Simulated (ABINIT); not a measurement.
# A GW chain in ABINIT: PbI2 (P-3m1), part 2 of 3

How does a plane-wave GW calculation on PbI2 (P-3m1) run from the first input to the gap?

ABINIT 10.8.3; PBE and many-body steps on it, plane waves. Known limits of the many-body steps: not at the basis limit; no spin-orbit coupling; coarse k mesh.

So far. Step 2 (Ground state): The gap is direct, at (0.000, 0.000, 0.500).

### 3. Bands along the symmetry lines

Level of this step: DFT, PBE, plane waves, norm-conserving pseudopotentials (ABINIT).

The cheap functional maps the bands first; the places of the edges decide which points the dearer methods must see.

Input file run.abi:

```
acell 3*1.0 Angstrom
rprim 
  4.554999999978 0.000000000005 0.000000000000
  -2.277499999993 3.944745714217 0.000000000000
  0.000000000000 0.000000000000 6.977000000000
ntypat 2
znucl 82 53
natom 3
typat 1 2 2
xred 
  0.000000000000 0.000000000000 0.000000000000
  0.333333333333 0.666666666667 0.265000000000
  0.666666666667 0.333333333333 0.735000000000
pp_dirpath "pseudos"
pseudos "Pb.upf, I.upf"
ecut 34
iscf -2
irdden 1
kptopt 0
nkpt 39
kpt 
  0.00000000 0.00000000 0.00000000
  0.12500000 0.00000000 0.00000000
  0.25000000 0.00000000 0.00000000
  0.37500000 0.00000000 0.00000000
  0.50000000 0.00000000 0.00000000
  0.45833333 0.08333333 0.00000000
  0.41666666 0.16666666 0.00000000
  0.37500000 0.25000000 0.00000000
  0.33333333 0.33333333 0.00000000
  0.25000000 0.25000000 0.00000000
  0.16666666 0.16666666 0.00000000
  0.08333333 0.08333333 0.00000000
  0.00000000 0.00000000 0.00000000
  0.00000000 0.00000000 0.12500000
  0.00000000 0.00000000 0.25000000
  0.00000000 0.00000000 0.37500000
  0.00000000 0.00000000 0.50000000
  0.12500000 0.00000000 0.50000000
  0.25000000 0.00000000 0.50000000
  0.37500000 0.00000000 0.50000000
  0.50000000 0.00000000 0.50000000
  0.45833333 0.08333333 0.50000000
  0.41666666 0.16666666 0.50000000
  0.37500000 0.25000000 0.50000000
  0.33333333 0.33333333 0.50000000
  0.25000000 0.25000000 0.50000000
  0.16666666 0.16666666 0.50000000
  0.08333333 0.08333333 0.50000000
  0.00000000 0.00000000 0.50000000
  0.50000000 0.00000000 0.50000000
  0.50000000 0.00000000 0.37500000
  0.50000000 0.00000000 0.25000000
  0.50000000 0.00000000 0.12500000
  0.50000000 -0.00000000 0.00000000
  0.33333333 0.33333333 0.50000000
  0.33333333 0.33333333 0.37500000
  0.33333333 0.33333333 0.25000000
  0.33333333 0.33333333 0.12500000
  0.33333333 0.33333333 0.00000000
istwfk *1
nband 43
nbdbuf 2
tolwfr 1e-08
nstep 40
prtwf 0
prtvol 0
indata_prefix "in"
outdata_prefix "out"
tmpdata_prefix "tmp"
```

Launch:

```bash
$ OMP_NUM_THREADS=1 mpirun -n 8 abinit run.abi > log
```

Numbers of over 12 decimals in the logs are rounded to 6 here.

Log:

```text
.Version 10.8.3 of ABINIT. v10.8.2 released Aug 2026.

 Symmetries : space group P-3 m 1 (#164); Bravais hP (primitive hexag.)
[... echo of the input left out ...]
== DATASET  1 ==================================================================
-   mpi_nproc: 8, omp_nthreads: 1 (-1 if OMP is not activated)

--- !DatasetInfo
iteration_state: {dtset: 1, }
dimensions: {natom: 3, nkpt: 39, mband: 43, nsppol: 1, nspinor: 1, nspden: 1, mpw: 8051, }
cutoff_energies: {ecut:  34.0, pawecutdg:  -1.0, }
electrons: {nelect:   7.20000000E+01, charge:   0.00000000E+00, occopt:   1.00000000E+00, tsmear:   1.00000000E-02, }

 Real(R)+Recip(G) space primitive vectors, cartesian coordinates (Bohr,Bohr^-1):
 R(1)=  8.6077025  0.0000000  0.0000000  G(1)=  0.1161750  0.0670737  0.0000000
 R(2)= -4.3038513  7.4544890  0.0000000  G(2)=  0.0000000  0.1341474  0.0000000
 R(3)=  0.0000000  0.0000000 13.1846192  G(3)=  0.0000000  0.0000000  0.0758460
 Unit cell volume ucvol=  8.4600459E+02 bohr^3
 Angles (23,13,12)=  9.00000000E+01  9.00000000E+01  1.20000000E+02 degrees

 getcut: wavevector=  0.0000  0.0000  0.0000  ngfft=  48  48  72
         ecut(hartree)=     34.000   => boxcut(ratio)=   2.08046

--- Pseudopotential description ------------------------------------------------
- Pb Generated using ONCVPSP code by D. R. Hamann
- 82.00000  22.00000  220131                  znucl, zion, pspdat
12 -101130 3 -1 1692                          pspcod,pspxc,lmax,lloc,mmax
     nproj     2     2     2     1
  pspatm : epsatm=   27.21822286
         --- l  ekb(1:nproj) -->
             0   15.655587    1.914583
             1    7.187683    1.168328
             2    3.424574    0.432546
             3    9.337611
 pspatm: atomic psp has been read  and splines computed

- I Generated using ONCVPSP code by D. R. Hamann
- 53.00000  25.00000  220131                  znucl, zion, pspdat
12 -101130 3 -1 1188                          pspcod,pspxc,lmax,lloc,mmax
     nproj     2     2     2     2
  pspatm : epsatm=   25.72445091
         --- l  ekb(1:nproj) -->
[...]
pspatm: atomic psp has been read  and splines computed

--------------------------------------------------------------------------------

================================================================================
 prteigrs : about to open file out_EIG
 Non-SCF case, kpt    1 (  0.00000  0.00000  0.00000), residuals and eigenvalues=
  8.42E-09  7.66E-09  6.80E-09  2.51E-09  5.58E-09  3.16E-09  7.14E-09  3.06E-09
  5.77E-09  5.05E-09  3.40E-09  6.49E-09  7.05E-09  3.28E-09  4.11E-09  2.04E-09
  3.14E-09  1.74E-09  3.01E-09  6.95E-09  1.51E-09  8.29E-09  6.05E-09  8.35E-09
[...]
-6.2912E+00 -6.2912E+00 -4.9634E+00 -4.3330E+00 -4.3329E+00 -4.3326E+00
 -4.3326E+00 -4.3326E+00 -4.3326E+00 -2.8208E+00 -2.8205E+00 -2.8205E+00
 -1.4621E+00 -1.4620E+00 -1.4620E+00 -1.4608E+00 -1.4608E+00 -1.4605E+00
[...]
4.4206E-01
 Non-SCF case, kpt    3 (  0.25000  0.00000  0.00000), residuals and eigenvalues=
[...]
4.5211E-01
[...]
Non-SCF case, kpt   38 (  0.33333  0.33333  0.12500), residuals and eigenvalues=
[...]
4.8591E-01
 Non-SCF case, kpt   39 (  0.33333  0.33333  0.00000), residuals and eigenvalues=
[...]
5.3366E-02  5.3366E-02  6.0823E-02  8.6484E-02  8.6484E-02  1.2056E-01
  3.0447E-01  3.0447E-01  3.1484E-01  3.8341E-01  4.1125E-01  4.1125E-01
  4.8422E-01

--- !ResultsGS
iteration_state: {dtset: 1, }
comment   : Summary of ground state results
lattice_vectors:
- [  8.6077025,   0.0000000,   0.0000000, ]
- [ -4.3038513,   7.4544890,   0.0000000, ]
- [  0.0000000,   0.0000000,  13.1846192, ]
lattice_lengths: [   8.60770,    8.60770,   13.18462, ]
lattice_angles: [ 90.000,  90.000, 120.000, ] # degrees, (23, 13, 12)
lattice_volume:   8.4600459E+02
convergence: {deltae:  0.000E+00, res2:  0.000E+00, residm:  9.955E-09, diffor:  0.000E+00, }
etotal    :  -8.34903202E+02
entropy   :   0.00000000E+00
fermie    :   1.45742009E-01
cartesian_stress_tensor: null
pressure_GPa: null
xred      :
- [  0.0000E+00,   0.0000E+00,   0.0000E+00, Pb]
- [  3.3333E-01,   6.6667E-01,   2.6500E-01,  I]
- [  6.6667E-01,   3.3333E-01,   7.3500E-01,  I]
cartesian_forces: null
force_length_stats: {min: null, max: null, mean: null, }

 Integrated electronic density in atomic spheres:
 ------------------------------------------------
 Atom  Sphere_radius  Integrated_density
[...]
================================================================================

 ----iterations are completed or convergence reached----

 Mean square residual over all n,k,spin=   49.701E-10; max=  99.547E-10
 reduced coordinates (array xred) for    3 atoms
[...]
cartesian coordinates (angstrom) at end:
    1      0.000000     0.000000     0.000000
    2     -2.67e-12     2.629830     1.848905
    3      2.277500     1.314915     5.128095
 length scales=  1.889726125908  1.889726125908  1.889726125908 bohr
              =  1.000000000000  1.000000000000  1.000000000000 angstroms
 prteigrs : about to open file out_EIG
 Eigenvalues (hartree) for nkpt=  39  k points:
 kpt#   1, nband= 43, wtk=  1.00000, kpt=  0.0000  0.0000  0.0000 (reduced coord)
[...]
kpt#   2, nband= 43, wtk=  1.00000, kpt=  0.1250  0.0000  0.0000 (reduced coord)
[...]
kpt#   3, nband= 43, wtk=  1.00000, kpt=  0.2500  0.0000  0.0000 (reduced coord)
[...]
kpt#  38, nband= 43, wtk=  1.00000, kpt=  0.3333  0.3333  0.1250 (reduced coord)
[...]
0.41404    0.41404    0.48591
 kpt#  39, nband= 43, wtk=  1.00000, kpt=  0.3333  0.3333  0.0000 (reduced coord)
[...]
-0.44584   -0.44578   -0.44578   -0.27386   -0.27386   -0.12944    0.05337    0.05337
   0.06082    0.08648    0.08648    0.12056    0.30447    0.30447    0.31484    0.38341
   0.41125    0.41125    0.48422

== END DATASET(S) ==============================================================
================================================================================

 -outvars: echo values of variables after computation  --------
            nband          43
             nkpt          39
          spgroup         164
 [... the other variables as echoed above ...]

 Calculation completed.
```

The job ended after 32 s (8 MPI ranks of Arm Neoverse V2, shared host; peak memory 0.8 GiB; 4.2 min of CPU time).

Numbers from this step:

* gap: 2.234 eV
* k of the valence top: 0, 0, 0.5
* k of the conduction bottom: 0, 0, 0.5
* least direct gap: 2.234 eV

The gap is 2.234 eV, as in the run before at this level.

Electronic bands along the path, in eV, zero at the top of the highest filled band:

```csv
point,band 33,band 34,band 35,band 36,band 37,band 38,band 39,band 40
Γ,-1.02,-0.93,-0.93,-0.71,2.48,3.38,3.38,6.42
halfway,-1.71,-0.76,-0.72,-0.23,2.85,3.65,3.76,5.90
M,-2.08,-1.56,-0.77,-0.38,2.89,3.72,4.76,5.13
halfway,-2.29,-1.50,-1.29,-0.50,3.61,3.98,4.70,5.60
K,-2.31,-1.61,-1.61,-0.69,4.32,4.32,4.60,6.47
halfway,-1.37,-1.30,-0.73,-0.27,3.35,3.54,3.87,6.19
Γ,-1.02,-0.93,-0.93,-0.71,2.48,3.38,3.38,6.42
halfway,-1.11,-0.82,-0.82,-0.27,2.36,3.29,3.29,6.56
A,-1.15,-0.75,-0.75,0.00,2.23,3.20,3.20,6.47
halfway,-1.54,-1.34,-0.97,-0.44,3.17,3.79,4.03,6.12
L,-1.73,-1.34,-1.14,-0.66,3.25,3.77,4.17,5.86
halfway,-2.19,-0.92,-0.84,-0.38,3.39,3.71,3.99,6.40
H,-2.66,-0.77,-0.77,-0.08,3.39,3.39,4.19,7.10
halfway,-1.76,-1.18,-1.07,-0.21,3.20,3.90,4.07,6.21
A,-1.15,-0.75,-0.75,0.00,2.23,3.20,3.20,6.47
jump to L,-1.73,-1.34,-1.14,-0.66,3.25,3.77,4.17,5.86
halfway,-1.99,-1.12,-0.94,-0.73,3.12,3.94,4.19,5.47
M,-2.08,-1.56,-0.77,-0.38,2.89,3.72,4.76,5.13
jump to H,-2.66,-0.77,-0.77,-0.08,3.39,3.39,4.19,7.10
halfway,-2.50,-1.15,-1.15,-0.37,3.84,3.84,4.40,6.70
K,-2.31,-1.61,-1.61,-0.69,4.32,4.32,4.60,6.47
```

### 4. Empty states on the mesh, 3×3×2 mesh, 133 bands

The sums over transitions need many empty states on a uniform mesh; this step solves for them.

Input file run.abi:

```
acell 3*1.0 Angstrom
rprim 
  4.554999999978 0.000000000005 0.000000000000
  -2.277499999993 3.944745714217 0.000000000000
  0.000000000000 0.000000000000 6.977000000000
ntypat 2
znucl 82 53
natom 3
typat 1 2 2
xred 
  0.000000000000 0.000000000000 0.000000000000
  0.333333333333 0.666666666667 0.265000000000
  0.666666666667 0.333333333333 0.735000000000
pp_dirpath "pseudos"
pseudos "Pb.upf, I.upf"
ecut 34
ngkpt 3 3 2
nshiftk 1
shiftk 0 0 0
kptopt 1
chksymbreak 0
iscf -2
irdden 1
istwfk *1
nband 133
nbdbuf 12
tolwfr 1e-09
nstep 60
prtvol 0
indata_prefix "in"
outdata_prefix "out"
tmpdata_prefix "tmp"
```

Launch:

```bash
$ OMP_NUM_THREADS=1 mpirun -n 6 abinit run.abi > log
```

Log:

```text
.Version 10.8.3 of ABINIT. v10.8.2 released Aug 2026.

 Symmetries : space group P-3 m 1 (#164); Bravais hP (primitive hexag.)
[... echo of the input left out ...]
== DATASET  1 ==================================================================
-   mpi_nproc: 6, omp_nthreads: 1 (-1 if OMP is not activated)

--- !DatasetInfo
iteration_state: {dtset: 1, }
dimensions: {natom: 3, nkpt: 6, mband: 133, nsppol: 1, nspinor: 1, nspden: 1, mpw: 8051, }
cutoff_energies: {ecut:  34.0, pawecutdg:  -1.0, }
electrons: {nelect:   7.20000000E+01, charge:   0.00000000E+00, occopt:   1.00000000E+00, tsmear:   1.00000000E-02, }

 Real(R)+Recip(G) space primitive vectors, cartesian coordinates (Bohr,Bohr^-1):
 R(1)=  8.6077025  0.0000000  0.0000000  G(1)=  0.1161750  0.0670737  0.0000000
 R(2)= -4.3038513  7.4544890  0.0000000  G(2)=  0.0000000  0.1341474  0.0000000
 R(3)=  0.0000000  0.0000000 13.1846192  G(3)=  0.0000000  0.0000000  0.0758460
 Unit cell volume ucvol=  8.4600459E+02 bohr^3
 Angles (23,13,12)=  9.00000000E+01  9.00000000E+01  1.20000000E+02 degrees

 getcut: wavevector=  0.0000  0.0000  0.0000  ngfft=  48  48  72
         ecut(hartree)=     34.000   => boxcut(ratio)=   2.08046

--- Pseudopotential description ------------------------------------------------
- Pb Generated using ONCVPSP code by D. R. Hamann
- 82.00000  22.00000  220131                  znucl, zion, pspdat
12 -101130 3 -1 1692                          pspcod,pspxc,lmax,lloc,mmax
     nproj     2     2     2     1
  pspatm : epsatm=   27.21822286
         --- l  ekb(1:nproj) -->
             0   15.655587    1.914583
             1    7.187683    1.168328
             2    3.424574    0.432546
             3    9.337611
 pspatm: atomic psp has been read  and splines computed

- I Generated using ONCVPSP code by D. R. Hamann
- 53.00000  25.00000  220131                  znucl, zion, pspdat
12 -101130 3 -1 1188                          pspcod,pspxc,lmax,lloc,mmax
     nproj     2     2     2     2
  pspatm : epsatm=   25.72445091
         --- l  ekb(1:nproj) -->
[...]
pspatm: atomic psp has been read  and splines computed

--------------------------------------------------------------------------------

================================================================================
 prteigrs : about to open file out_EIG
 Non-SCF case, kpt    1 (  0.00000  0.00000  0.00000), residuals and eigenvalues=
  9.78E-10  3.05E-10  5.20E-10  6.44E-10  4.97E-10  5.59E-10  5.49E-10  5.44E-10
  5.53E-10  3.07E-10  1.62E-10  2.41E-10  2.89E-10  3.27E-10  5.22E-10  2.99E-10
  7.21E-10  3.58E-10  4.04E-10  3.00E-10  2.70E-10  3.27E-10  1.56E-10  3.15E-10
[...]
2.04E-05  3.72E-07  2.61E-04  1.13E-04  1.19E-05
 -6.2912E+00 -6.2912E+00 -4.9634E+00 -4.3330E+00 -4.3329E+00 -4.3326E+00
 -4.3326E+00 -4.3326E+00 -4.3326E+00 -2.8208E+00 -2.8205E+00 -2.8205E+00
 -1.4621E+00 -1.4620E+00 -1.4620E+00 -1.4608E+00 -1.4608E+00 -1.4605E+00
[...]
1.5444E+00  1.5768E+00  1.5784E+00  1.5784E+00  1.5823E+00  1.5863E+00
  1.5863E+00  1.6040E+00  1.6040E+00  1.6071E+00  1.6154E+00  1.6387E+00
  1.6479E+00
 prteigrs : prtvol=0 or 1, do not print more k-points.

--- !ResultsGS
iteration_state: {dtset: 1, }
comment   : Summary of ground state results
lattice_vectors:
- [  8.6077025,   0.0000000,   0.0000000, ]
- [ -4.3038513,   7.4544890,   0.0000000, ]
- [  0.0000000,   0.0000000,  13.1846192, ]
lattice_lengths: [   8.60770,    8.60770,   13.18462, ]
lattice_angles: [ 90.000,  90.000, 120.000, ] # degrees, (23, 13, 12)
lattice_volume:   8.4600459E+02
convergence: {deltae:  0.000E+00, res2:  0.000E+00, residm:  9.982E-10, diffor:  0.000E+00, }
etotal    :  -8.34903202E+02
entropy   :   0.00000000E+00
fermie    :   1.45742009E-01
cartesian_stress_tensor: null
pressure_GPa: null
xred      :
- [  0.0000E+00,   0.0000E+00,   0.0000E+00, Pb]
- [  3.3333E-01,   6.6667E-01,   2.6500E-01,  I]
- [  6.6667E-01,   3.3333E-01,   7.3500E-01,  I]
cartesian_forces: null
force_length_stats: {min: null, max: null, mean: null, }

 Integrated electronic density in atomic spheres:
 ------------------------------------------------
 Atom  Sphere_radius  Integrated_density
[...]
================================================================================

 ----iterations are completed or convergence reached----

 Mean square residual over all n,k,spin=   46.383E-11; max=  99.824E-11
 reduced coordinates (array xred) for    3 atoms
[...]
0.333333333333      0.666666666667      0.265000000000
       0.666666666667      0.333333333333      0.735000000000

 cartesian coordinates (angstrom) at end:
    1      0.000000     0.000000     0.000000
    2     -2.67e-12     2.629830     1.848905
    3      2.277500     1.314915     5.128095
 length scales=  1.889726125908  1.889726125908  1.889726125908 bohr
              =  1.000000000000  1.000000000000  1.000000000000 angstroms
 prteigrs : about to open file out_EIG
 Eigenvalues (hartree) for nkpt=   6  k points:
 kpt#   1, nband=133, wtk=  0.05556, kpt=  0.0000  0.0000  0.0000 (reduced coord)
[...]
1.45411    1.45411    1.47348    1.48176    1.49972    1.49972    1.53047    1.54444
   1.54444    1.57680    1.57837    1.57837    1.58229    1.58626    1.58626    1.60399
   1.60404    1.60710    1.61543    1.63871    1.64795
 prteigrs : prtvol=0 or 1, do not print more k-points.

== END DATASET(S) ==============================================================
================================================================================

 -outvars: echo values of variables after computation  --------
            nband         133
             nkpt           6
          spgroup         164
 [... the other variables as echoed above ...]

 Calculation completed.
```

Run time: 39 s. Hardware: 6 MPI ranks; peak memory 0.61 GiB.

This step gave:

```yaml
gap: 2.234 eV
k_of_the_valence_top: 0, 0, 0.5
k_of_the_conduction_bottom: 0, 0, 0.5
least_direct_gap: 2.234 eV
k_points_computed: 6
lowest_point_of_the_top_converged_band_above_the_valence_top: 38.06 eV
```

On this mesh the gap is 2.234 eV.

### 5. Screening, 3×3×2 mesh, 121 bands, screening to 98 eV

The RPA dielectric matrix is built and inverted for each q.

This step: RPA screening on PBE, plane waves, norm-conserving pseudopotentials.

Edit run.abi of step 4 so:

```diff
@@ -21,10 +21,11 @@
 chksymbreak 0
-iscf -2
-irdden 1
 istwfk *1
-nband 133
-nbdbuf 12
-tolwfr 1e-09
-nstep 60
-prtvol 0
+occopt 1
+irdwfk 1
+optdriver 3
+nband 121
+ecuteps 3.6
+inclvkb 2
+awtr 1
+symchi 1
 indata_prefix "in"
```

Launch:

```bash
$ OMP_NUM_THREADS=1 mpirun -n 8 abinit run.abi > log
```

Log:

```text
.Version 10.8.3 of ABINIT. v10.8.2 released Aug 2026.

 Symmetries : space group P-3 m 1 (#164); Bravais hP (primitive hexag.)
[... echo of the input left out ...]
== DATASET  1 ==================================================================
-   mpi_nproc: 8, omp_nthreads: 1 (-1 if OMP is not activated)

--- !DatasetInfo
iteration_state: {dtset: 1, }
dimensions: {natom: 3, nkpt: 6, mband: 121, nsppol: 1, nspinor: 1, nspden: 1, mpw: 8051, }
cutoff_energies: {ecut:  34.0, pawecutdg:  -1.0, }
electrons: {nelect:   7.20000000E+01, charge:   0.00000000E+00, occopt:   1.00000000E+00, tsmear:   1.00000000E-02, }

 SCREENING: Calculation of the susceptibility and dielectric matrices

 Based on a program developped by R.W. Godby, V. Olevano, G. Onida, and L. Reining.
 Incorporated in ABINIT by V. Olevano, G.-M. Rignanese, and M. Torrent.
.Using double precision arithmetic ; gwpc =  8

[... cell and pseudopotentials left out ...]
--------------------------------------------------------------------------------

 ==== K-mesh for the wavefunctions ====
 Number of points in the irreducible wedge :     6
[... list of points left out ...]
 Together with 12 symmetry operations and time-reversal symmetry
 yields    18 points in the full Brillouin Zone.

 ==== Q-mesh for the screening function ====
 Number of points in the irreducible wedge :     6
[... list of points left out ...]
 Together with 12 symmetry operations and time-reversal symmetry
 yields    18 points in the full Brillouin Zone.

 setmesh: FFT mesh size selected  =    25x   25x   45
          total number of points  =        28125

 vcoul_init : cutoff-mode = AUXILIARY_FUNCTION
 q-points for optical limit:   1
     1)      0.000010    0.000020    0.000030

- screening: taking advantage of time-reversal symmetry
- Maximum band index for partially occupied states nbvw = 36
- Remaining bands to be divided among processors   nbcw = 85
- Number of bands treated by each node ~10

 Number of electrons calculated from density =   72.0000; Expected =   72.0000
 average of density, n =  0.085106
 r_s =    1.4103
 omega_plasma =   28.1407 [eV]

 calculating chi0 at frequencies [eV] :
  1    0.000000E+00    0.000000E+00
  2    0.000000E+00    2.814074E+01

--------------------------------------------------------------------------------
  q-point number  1        q = ( 0.000000, 0.000000, 0.000000) [r.l.u.]
--------------------------------------------------------------------------------
[... chi0 elements left out ...]
 For q-point:  0.000010 0.000020 0.000030
  dielectric constant =   6.0830
  dielectric constant without local fields =   7.5363

  Average fulfillment of the sum rule on Im[epsilon] for q-point    1 :     49.58  [%]
[... wings left out ...]
  q-point number  2        q = ( 0.333333, 0.000000, 0.000000) [r.l.u.]
--------------------------------------------------------------------------------
[... chi0 elements left out ...]
  Average fulfillment of the sum rule on Im[epsilon] for q-point    2 :     55.03  [%]

 [... 4 further q-points ...]
```

It took 27 s on 8 MPI ranks; peak memory 2.1 GiB; 3.5 min of CPU time.

Numbers from this step:

* ε∞ with local fields, on this mesh, along the program's q direction: 6.083
* the same without local fields: 7.536
* plasma frequency: 28.14 eV
* plane waves in the screening matrix: 287

Local fields lower ε∞ by 19 %. On a Γ-centred mesh this coarse the value itself is usually too large, while a short band sum pulls it down.

(Continued in part 3 of 3.)

[Paths, hosts, dates, memory and timing lines, banners, echoed tables and standing remarks are left out of the program output.]

[Logs are printed without paths, hosts, clocks, repeated set-up lines and the standing remarks that a program may print on its own settings, such as how far it seeks lower states.]

[Runs of the session that timed out or met a known fault of the program may be left out.]

[Hosts, paths, dates, database ids (printed as entryN), source tags and the programs' standing remarks are cut or masked in the printed files.]

[G0W0 gaps are taken among the corrected bands and points alone; a level outside them can change the order at an edge.]

[Where the unnamed code stands beside ABINIT at settings called matched, ABINIT's density can come from a denser mesh and the files from another edition; pairs whose starting gaps differed by over 0.03 eV were left out, so agreement reads better than it is.]
